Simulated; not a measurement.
```cif
data_lubi
_symmetry_space_group_name_H-M 'Fm-3m'
_symmetry_Int_Tables_number 225
_cell_length_a 6.1344
_cell_length_b 6.1344
_cell_length_c 6.1344
_cell_angle_alpha 90.000
_cell_angle_beta 90.000
_cell_angle_gamma 90.000
_cell_volume 230.85
loop_
_atom_site_label
_atom_site_type_symbol
_atom_site_symmetry_multiplicity
_atom_site_Wyckoff_symbol
_atom_site_fract_x
_atom_site_fract_y
_atom_site_fract_z
_atom_site_occupancy
Lu1 Lu 4 b 0.50000 0.00000 0.00000 1
Bi1 Bi 4 a 0.00000 0.00000 0.00000 1
_calc_subject 'Tc of LuBi (Fm-3m) from its phonons'
_calc_method 'DFT PBEsol, scalar-relativistic, plane waves, PAW'
_calc_program 'unnamed code'
_calc_settings_of_one_run 'cutoff 420 eV, 12×12×12 k-mesh, Methfessel-Paxton occupations, smearing width 0.2 eV, 16×16×16 scattering mesh, 4×4×4 q-mesh'
_calc_cost '7 runs, 20 min in all on 4 threads of Intel Xeon Platinum 8375C at 2.90GHz (Ice Lake), shared host (the runs of this entry)'
_calc_notes 'The resistivity is not converged: the component that moves most changes by 36 % between the two finest meshes at 300 K. No spin–orbit coupling, which matters for Bi. By the run’s own test λ is not converged in the fine mesh: it moves by 4 % between the two finest, and by up to 11 % in the other runs. The run’s transport test calls it not converged in the mesh; ρ(300 K) moves by 36 % in the component that moves most. μ* is a typed number, phonons are harmonic, and spin fluctuations are left out; with λ this near or under μ*(1 + 0.62 λ), the formulas give Tc only to its order of magnitude, or none.'
_calc_meshes 'q 4×4×4, k 12×12×12, scattering 16×16×16'
_calc_coupling_constant_lambda '0.128'
_calc_log_mean_phonon_energy_omega_log '10.2 meV'
```

[Logs are printed without paths, hosts, clocks, repeated set-up lines and the standing remarks that a program may print on its own settings, such as how far it seeks lower states.]

[Hosts, paths, dates, database ids (printed as entryN), source tags and the programs' standing remarks are cut or masked in the printed files.]
